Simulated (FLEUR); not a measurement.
# EuO: parallel and opposed starts, part 2 of 2

Aim: find out whether EuO carries moments, and which collinear order costs least.

FLEUR MaX-R8.1; LDA (VWN) with U = 4.02 eV, J = 0.7 eV on Eu f; all-electron FLAPW, Dirac cores, scalar-relativistic bands.

So far, largest spin moment in the muffin-tin sphere (μB): step 2 (run 1 (ferro +)) 6.90.

## 3. Start 2: antiferro q=(0,1/2,1/2) +-

An opposed order shows whether neighbours prefer unlike signs.

The cell is doubled to 4 atoms to hold this order. The mesh is halved along the doubled vector, so that both cells sample the same points. The k list default-1 (kpts.xml, not shown) is a Γ-centred 8×4×8 mesh.

Contents of inp.xml:

```
<?xml version="1.0" encoding="UTF-8" standalone="no"?>
<fleurInput fleurInputVersion="0.39">
   <comment>
      EuO
   </comment>
   <calculationSetup>
      <cutoffs Kmax="3.6" Gmax="10.8" GmaxXC="10.8" numbands="0"/>
      <scfLoop itmax="130" minDistance="0.0001" maxIterBroyd="15" imix="Anderson" alpha="0.05" precondParam="0.0" spinf="2.0" sdNocoIR="T"/>
      <coreElectrons ctail="T" frcor="F" kcrel="0" coretail_lmax="0"/>
      <xcFunctional name="vwn" relativisticCorrections="F"/>
      <magnetism jspins="2"/>
      <soc l_soc="F" theta="0.0" phi="0.0" spav="F"/>
      <expertModes spex="0" secvar="F"/>
      <geometryOptimization l_f="F" forcealpha="1.0" forcemix="BFGS" epsdisp="0.00001" epsforce="0.00001"/>
      <ldaU l_linMix="F" mixParam="0.05" spinf="1.0"/>
   </calculationSetup>
   <cell>
      <bzIntegration valenceElectrons="46.0" mode="hist" fermiSmearingEnergy="0.00110248">
         <kPointListSelection listName="default-1"/>
         <xi:include xmlns:xi="http://www.w3.org/2001/XInclude" href="kpts.xml"> </xi:include>
      </bzIntegration>
      <xi:include xmlns:xi="http://www.w3.org/2001/XInclude" href="sym.xml"> </xi:include>
      <bulkLattice scale="1.0">
         <bravaisMatrix>
            <row-1>    0.0000000000000000     4.8602811061649698     4.8602811061649698</row-1>
            <row-2>    9.7205622123299396     0.0000000000000000     9.7205622123299396</row-2>
            <row-3>    9.7205622123299396     4.8602811061649698     4.8602811061649698</row-3>
         </bravaisMatrix>
      </bulkLattice>
   </cell>
   <atomSpecies>
      <species name="Europium (7.000" element="Eu" atomicNumber="63">
         <mtSphere radius="2.8" gridPoints="925" logIncrement="0.014"/>
         <atomicCutoffs lmax="10" lnonsphr="8"/>
         <electronConfig flipSpins="F">
            <coreConfig>(1s1/2) (2s1/2) (2p1/2) (2p3/2) (3s1/2) (3p1/2) (3p3/2) (4s1/2) (3d3/2) (3d5/2) (4p1/2) (4p3/2) (4d3/2) (4d5/2)</coreConfig>
            <valenceConfig>(5s1/2) (5p1/2) (5p3/2) (6s1/2) (4f5/2) (4f7/2)</valenceConfig>
            <stateOccupation state="(4f5/2)" spinUp="3.0" spinDown="0.0"/>
            <stateOccupation state="(4f7/2)" spinUp="4.0" spinDown="0.0"/>
         </electronConfig>
         <energyParameters s="6" p="6" d="5" f="4"/>
         <ldaU l="3" U="4.02" J="0.7" l_amf="F"/>
         <lo type="SCLO" l="0" n="5" eDeriv="0"/>
         <lo type="SCLO" l="1" n="5" eDeriv="0"/>
      </species>
      <species name="Europium (-7.000" element="Eu" atomicNumber="63">
         <mtSphere radius="2.8" gridPoints="925" logIncrement="0.014"/>
         <atomicCutoffs lmax="10" lnonsphr="8"/>
         <electronConfig flipSpins="F">
            <coreConfig>(1s1/2) (2s1/2) (2p1/2) (2p3/2) (3s1/2) (3p1/2) (3p3/2) (4s1/2) (3d3/2) (3d5/2) (4p1/2) (4p3/2) (4d3/2) (4d5/2)</coreConfig>
            <valenceConfig>(5s1/2) (5p1/2) (5p3/2) (6s1/2) (4f5/2) (4f7/2)</valenceConfig>
            <stateOccupation state="(4f5/2)" spinUp="0.0" spinDown="3.0"/>
            <stateOccupation state="(4f7/2)" spinUp="0.0" spinDown="4.0"/>
         </electronConfig>
         <energyParameters s="6" p="6" d="5" f="4"/>
         <ldaU l="3" U="4.02" J="0.7" l_amf="F"/>
         <lo type="SCLO" l="0" n="5" eDeriv="0"/>
         <lo type="SCLO" l="1" n="5" eDeriv="0"/>
      </species>
      <species name="Oxygen (O)" element="O" atomicNumber="8">
         <mtSphere radius="1.71" gridPoints="565" logIncrement="0.019"/>
         <atomicCutoffs lmax="6" lnonsphr="4"/>
         <electronConfig flipSpins="F">
            <coreConfig>(1s1/2)</coreConfig>
            <valenceConfig>(2s1/2) (2p1/2) (2p3/2)</valenceConfig>
            <stateOccupation state="(2p1/2)" spinUp="0.666667" spinDown="0.666667"/>
            <stateOccupation state="(2p3/2)" spinUp="1.333333" spinDown="1.333333"/>
         </electronConfig>
         <energyParameters s="2" p="2" d="3" f="4"/>
      </species>
   </atomSpecies>
   <atomGroups>
      <atomGroup species="Europium (7.000">
         <relPos label="                   1">.0000000000 .0000000000 .0000000000</relPos>
         <force calculate="T" relaxXYZ="TTT"/>
      </atomGroup>
      <atomGroup species="Europium (-7.000">
         <relPos label="                   2">.0000000000 1.000/2.000 .0000000000</relPos>
         <force calculate="T" relaxXYZ="TTT"/>
      </atomGroup>
      <atomGroup species="Oxygen (O)">
         <relPos label="                   3">1.000/2.000 .0000000000 1.000/2.000</relPos>
         <force calculate="T" relaxXYZ="TTT"/>
      </atomGroup>
      <atomGroup species="Oxygen (O)">
         <relPos label="                   4">1.000/2.000 1.000/2.000 1.000/2.000</relPos>
         <force calculate="T" relaxXYZ="TTT"/>
      </atomGroup>
   </atomGroups>
   <output dos="F" band="F" slice="F">
      <bandDOS minEnergy="-.5*Htr" maxEnergy="0.5*Htr" sigma="0.015" storeEVData="T"/>
      <plotting iplot="0" polar="F">
         <plot TwoD="T" vec1="  1.0  0.0  0.0" vec2="  0.0  1.0  0.0" vec3="  0.0  0.0  1.0" zero="  0.0  0.0  0.0" file="plot"/>
      </plotting>
      <moessbauerParams electricFieldGradient="F" isomerShift="F" coreHyperfine="F" valenceHyperfine="F"/>
   </output>
</fleurInput>
```

Contents of crystal.txt:

```
EuO
&input film=F cartesian=F /
0.00000000000  2.57195000000  2.57195000000
5.14390000000  0.00000000000  5.14390000000
5.14390000000  2.57195000000  2.57195000000
1.8897261246
1.0 1.0 1.0

4
63 0.00000000000  0.00000000000  0.00000000000 : 7.000
63 0.00000000000  0.50000000000  0.00000000000 : -7.000
8 0.50000000000  0.00000000000  0.50000000000
8 0.50000000000  0.50000000000  0.50000000000

&kpt div1=8 div2=4 div3=8 gamma=T /
```

Run with:

```console
> OMP_NUM_THREADS=1 inpgen -f crystal.txt > inpgen.log  # inp.xml is then edited as shown
> OMP_NUM_THREADS=1 mpirun -n 4 fleur_MPI > fleur.log
```

The log of the run:

```text
[banner, memory and clock lines left out]
Welcome to FLEUR        (www.flapw.de)
      MaX-Release 8.1          (www.max-centre.eu)

 ========== k-point set info ==========
 Selected k-point list: default-1
 k-point list type: mesh
 0 x 0 x 0
 Number of k points: 80

 ------------Calculation Setup---------------------------
 Number of PE/node        :            4
 Number of OMP-threads    :            1
 k-points in parallel     :            4
 pe's per k-point         :            1
 No of k-point loops      :           20
 Eigenvalue solver        :       lapack
 Number of basis functions:          404
 Approximate size of matrices (H+S) per k-point:         0.002 GB
 Iteration:     1   Distance:      23.48594286 me/bohr^3
 Iteration:     2   Distance:      16.96592984 me/bohr^3
 Iteration:     3   Distance:       9.18019908 me/bohr^3
 Iteration:     4   Distance:       6.36433022 me/bohr^3
 Iteration:     5   Distance:       4.79700727 me/bohr^3
 Iteration:     6   Distance:       5.01567958 me/bohr^3
 Iteration:     7   Distance:       0.56050180 me/bohr^3
 Iteration:     8   Distance:       0.48472449 me/bohr^3
 Iteration:     9   Distance:       0.47303215 me/bohr^3
 Iteration:    10   Distance:       0.17449930 me/bohr^3
 Iteration:    11   Distance:       0.18244686 me/bohr^3
 Iteration:    12   Distance:       0.02452445 me/bohr^3
 Iteration:    13   Distance:       0.03178575 me/bohr^3
 Iteration:    14   Distance:       0.01075820 me/bohr^3
 Iteration:    15   Distance:       0.00218606 me/bohr^3
 Iteration:    16   Distance:       0.00176163 me/bohr^3
 Iteration:    17   Distance:       0.00072354 me/bohr^3
 Iteration:    18   Distance:       0.00045409 me/bohr^3
 Iteration:    19   Distance:       0.00010614 me/bohr^3
 Iteration:    20   Distance:       0.00009850 me/bohr^3

 ********************************************************************
 Run finished successfully
 Stop message:
   all done
 ********************************************************************

--- out.xml (last complete iteration) ---
<iteration numberForCurrentRun="   20" overallNumber="   20">
         [... left out ...]
         <bandgap value="0.0000000154" units="eV"/>
         <sumValenceSingleParticleEnergies value="-3.3600268147" units="Htr"/>
         <FermiEnergy value="0.3209677405" units="Htr"/>
         <valenceDensity>
            <mtCharges spin="1">
               <mtCharge atomType="1" total="11.0552891" s="1.0479287" p="2.9507194" d="0.2340386" f="6.8134857"/>
               <mtCharge atomType="2" total="4.2138914" s="1.0410104" p="2.9214543" d="0.2002281" f="0.0419894"/>
               <mtCharge atomType="3" total="2.7045939" s="0.8262091" p="1.8750173" d="0.0028367" f="0.0004411"/>
               <mtCharge atomType="4" total="2.6730447" s="0.8243028" p="1.8444042" d="0.0036798" f="0.0005508"/>
            </mtCharges>
            <mtCharges spin="2">
               <mtCharge atomType="1" total="4.2138914" s="1.0410104" p="2.9214543" d="0.2002281" f="0.0419894"/>
               <mtCharge atomType="2" total="11.0552892" s="1.0479287" p="2.9507194" d="0.2340386" f="6.8134857"/>
               <mtCharge atomType="3" total="2.6730447" s="0.8243028" p="1.8444042" d="0.0036798" f="0.0005508"/>
               <mtCharge atomType="4" total="2.7045939" s="0.8262091" p="1.8750173" d="0.0028367" f="0.0004411"/>
            </mtCharges>
            <spinDependentCharge spin="1" total="23.0000000" interstitial="2.3531809" mtSpheres="20.6468191"/>
            <spinDependentCharge spin="2" total="23.0000000" interstitial="2.3531809" mtSpheres="20.6468191"/>
            <totalCharge value="46.0000000000"/>
         </valenceDensity>
         [... left out ...]
         <magneticMomentsInMTSpheres units="muBohr">
            <globalMagMoment atomType="1" vec="0.00000   0.00000   6.84140"/>
            <localMagMoment atomType="1" vec="0.00000   0.00000   6.84140"/>
            <globalMagMoment atomType="2" vec="0.00000   0.00000  -6.84140"/>
            <localMagMoment atomType="2" vec="0.00000   0.00000  -6.84140"/>
            <globalMagMoment atomType="3" vec="0.00000   0.00000   0.03155"/>
            <localMagMoment atomType="3" vec="0.00000   0.00000   0.03155"/>
            <globalMagMoment atomType="4" vec="0.00000   0.00000  -0.03155"/>
            <localMagMoment atomType="4" vec="0.00000   0.00000  -0.03155"/>
         </magneticMomentsInMTSpheres>
         [... left out ...]
         <totalEnergy value="   -21840.1066517965" units="Htr">
            <sumOfEigenvalues value="   -13405.5529868456">
               <coreElectrons value="-13402.1929600309"/>
               <valenceElectrons value="-3.3600268147"/>
            </sumOfEigenvalues>
            <densityCoulombPotentialIntegral value="-36485.5442620920"/>
            <densityEffectivePotentialIntegral value="-37133.9569536596"/>
            <chargeDenXCDenIntegral value="-488.7802455680"/>
            <FockExchangeEnergyValence value="0.0000000000"/>
            <FockExchangeEnergyCore value="0.0000000000"/>
         [... left out ...]
            <dftUCorrection value="-0.8092395522"/>
            <tkbTimesEntropy value="0.0000739864"/>
            <freeEnergy value="-21840.1067257829"/>
            <extrapolationTo0K value="-21840.1066887897"/>
         </totalEnergy>
         [... left out ...]
         <ldaUDensityMatrixConvergence>
            <distance spin="1" distance="0.000006"/>
            <distance spin="2" distance="0.000006"/>
         </ldaUDensityMatrixConvergence>
         <densityConvergence units="me/bohr^3">
            <chargeDensity spin="1" distance="0.0000676847"/>
            <chargeDensity spin="2" distance="0.0000685716"/>
            <overallChargeDensity distance="0.0000985022"/>
            <spinDensity distance="0.0000941482"/>
         </densityConvergence>
      </iteration>
```

Run time: 2.1 min. Hardware: 4 MPI ranks of Arm Neoverse N1, shared host; peak memory 0.41 GiB.

Spin moment in the muffin-tin sphere by atom:

| atom | spin moment in the muffin-tin sphere (μB) |
| --- | --- |
| Eu1 | 6.84 |
| Eu2 | -6.84 |
| O3 | 0.03 |
| O4 | -0.03 |

This step gave:

| Quantity | Value |
| --- | --- |
| free energy | -594299.5798 eV |
| program's band gap on this mesh (in a metal only a level spacing) | 1.54e-8 eV |
| magnetization | 0 μB |
| final state | antiferromagnetic |

It lies 34.0 meV a seeded atom over the first start, and its largest moment is 6.84 μB against 6.90 μB.

## 4. Start 3: antiferro q=(0,0,1/2) +-

Another pattern of signs weighs the neighbour shells otherwise.

This order needs a doubled cell of 4 atoms. The mesh is halved along the doubled vector, so that both cells sample the same points. The k list default-1 (kpts.xml, not shown) is a Γ-centred 8×8×4 mesh.

inp.xml: that of step 3 with these lines changed.

```diff
@@ -25,4 +25,4 @@
             <row-1>    0.0000000000000000     4.8602811061649698     4.8602811061649698</row-1>
-            <row-2>    9.7205622123299396     0.0000000000000000     9.7205622123299396</row-2>
-            <row-3>    9.7205622123299396     4.8602811061649698     4.8602811061649698</row-3>
+            <row-2>    4.8602811061649698     0.0000000000000000     4.8602811061649698</row-2>
+            <row-3>    9.7205622123299396     9.7205622123299396     0.0000000000000000</row-3>
          </bravaisMatrix>
@@ -77,3 +77,3 @@
       <atomGroup species="Europium (-7.000">
-         <relPos label="                   2">.0000000000 1.000/2.000 .0000000000</relPos>
+         <relPos label="                   2">.0000000000 .0000000000 1.000/2.000</relPos>
          <force calculate="T" relaxXYZ="TTT"/>
@@ -81,7 +81,4 @@
       <atomGroup species="Oxygen (O)">
-         <relPos label="                   3">1.000/2.000 .0000000000 1.000/2.000</relPos>
-         <force calculate="T" relaxXYZ="TTT"/>
-      </atomGroup>
-      <atomGroup species="Oxygen (O)">
-         <relPos label="                   4">1.000/2.000 1.000/2.000 1.000/2.000</relPos>
+         <relPos label="                   3">1.000/2.000 1.000/2.000 1.000/4.000</relPos>
+         <relPos label="                   4">1.000/2.000 1.000/2.000 -1.000/4.000</relPos>
          <force calculate="T" relaxXYZ="TTT"/>
```

Contents of crystal.txt:

```
EuO
&input film=F cartesian=F /
0.00000000000  2.57195000000  2.57195000000
2.57195000000  0.00000000000  2.57195000000
5.14390000000  5.14390000000  0.00000000000
1.8897261246
1.0 1.0 1.0

4
63 0.00000000000  0.00000000000  0.00000000000 : 7.000
63 0.00000000000  0.00000000000  0.50000000000 : -7.000
8 0.50000000000  0.50000000000  0.25000000000
8 0.50000000000  0.50000000000  0.75000000000

&kpt div1=8 div2=8 div3=4 gamma=T /
```

The log of the run:

```text
[banner, memory and clock lines left out]
Welcome to FLEUR        (www.flapw.de)
      MaX-Release 8.1          (www.max-centre.eu)

 ========== k-point set info ==========
 Selected k-point list: default-1
 k-point list type: mesh
 0 x 0 x 0
 Number of k points: 80

 [... set-up left out ...]
 Iteration:     1   Distance:      23.45011853 me/bohr^3
 Iteration:     2   Distance:      16.97195761 me/bohr^3
 Iteration:     3   Distance:       9.13487966 me/bohr^3
 Iteration:     4   Distance:       6.37789063 me/bohr^3
 Iteration:     5   Distance:       4.78638696 me/bohr^3
[...]
[... left out ...]
            <freeEnergy value="-21840.1067255097"/>
            <extrapolationTo0K value="-21840.1066622276"/>
         </totalEnergy>
         [... left out ...]
         <ldaUDensityMatrixConvergence>
            <distance spin="1" distance="0.000002"/>
            <distance spin="2" distance="0.000002"/>
         </ldaUDensityMatrixConvergence>
         <densityConvergence units="me/bohr^3">
            <chargeDensity spin="1" distance="0.0000362875"/>
            <chargeDensity spin="2" distance="0.0000363254"/>
            <overallChargeDensity distance="0.0000694508"/>
            <spinDensity distance="0.0000211948"/>
         </densityConvergence>
      </iteration>
```

Elapsed: 99 s, on 4 MPI ranks; peak memory 0.37 GiB; 6.6 min of CPU time.

Spin moment in the muffin-tin sphere by atom:

| atom | spin moment in the muffin-tin sphere (μB) |
| --- | --- |
| Eu1 | 6.85 |
| Eu2 | -6.85 |
| O3 | 0.00 |
| O4 | 0.00 |

This step gave:

```yaml
free_energy: -594299.5798 eV
program_s_band_gap_on_this_mesh_in_a_metal_only_a_level_spacing: 0 eV
magnetization: 0 μB
final_state: antiferromagnetic
```

It lies 34.0 meV a seeded atom over the first start, and its largest moment is 6.85 μB against 6.90 μB.

## 5. Energies of the orders

Free energies are divided by the number of seeded atoms, so that cells of unlike size compare. Wavevectors q in the names are fractions of the primitive cell's reciprocal vectors.

Orders:

| start | final state | typed order kept | energy over the lowest (meV a seeded atom) | largest sphere moment (μB) | net moment (μB a primitive cell) | mesh matched | CPU time (s) |
| --- | --- | --- | --- | --- | --- | --- | --- |
| ferro + | ferromagnetic, with opposed induced moments | yes | 0 | 6.903 | 7 | yes | 57.37 |
| antiferro q=(0,1/2,1/2) +- | antiferromagnetic | yes | 33.99 | 6.841 | 0 | yes | 509.8 |
| antiferro q=(0,0,1/2) +- | antiferromagnetic | yes | 33.99 | 6.852 | 0 | yes | 396.8 |

## 6. Outcome

```json
{
  "lowest state found": "ferromagnetic (typed ferro +)",
  "largest site spin moment": "6.90 μB",
  "next finished state": "antiferromagnetic, 34.0 meV a seeded atom higher"
}
```

**Reading.** The lowest state found is ferromagnetic, reached from the start ferro +, with moments up to 6.90 μB. The next finished state costs 34 meV a seeded atom. This is the lowest of 3 finished starts, no proof of the ground state. The f shell is half filled, so the spin-only picture is fair.

[Logs and program files are shortened in this print: banners, set-up blocks, solver, clock and traceback lines can be left out without a mark of their own.]

[Logs are printed without paths, hosts, clocks, repeated set-up lines and the standing remarks that a program may print on its own settings, such as how far it seeks lower states.]

[Hosts, paths, dates, database ids (printed as entryN), source tags and the programs' standing remarks are cut or masked in the printed files.]

[Where a cell is said to come from a database of computed structures, the database is the Materials Project.]
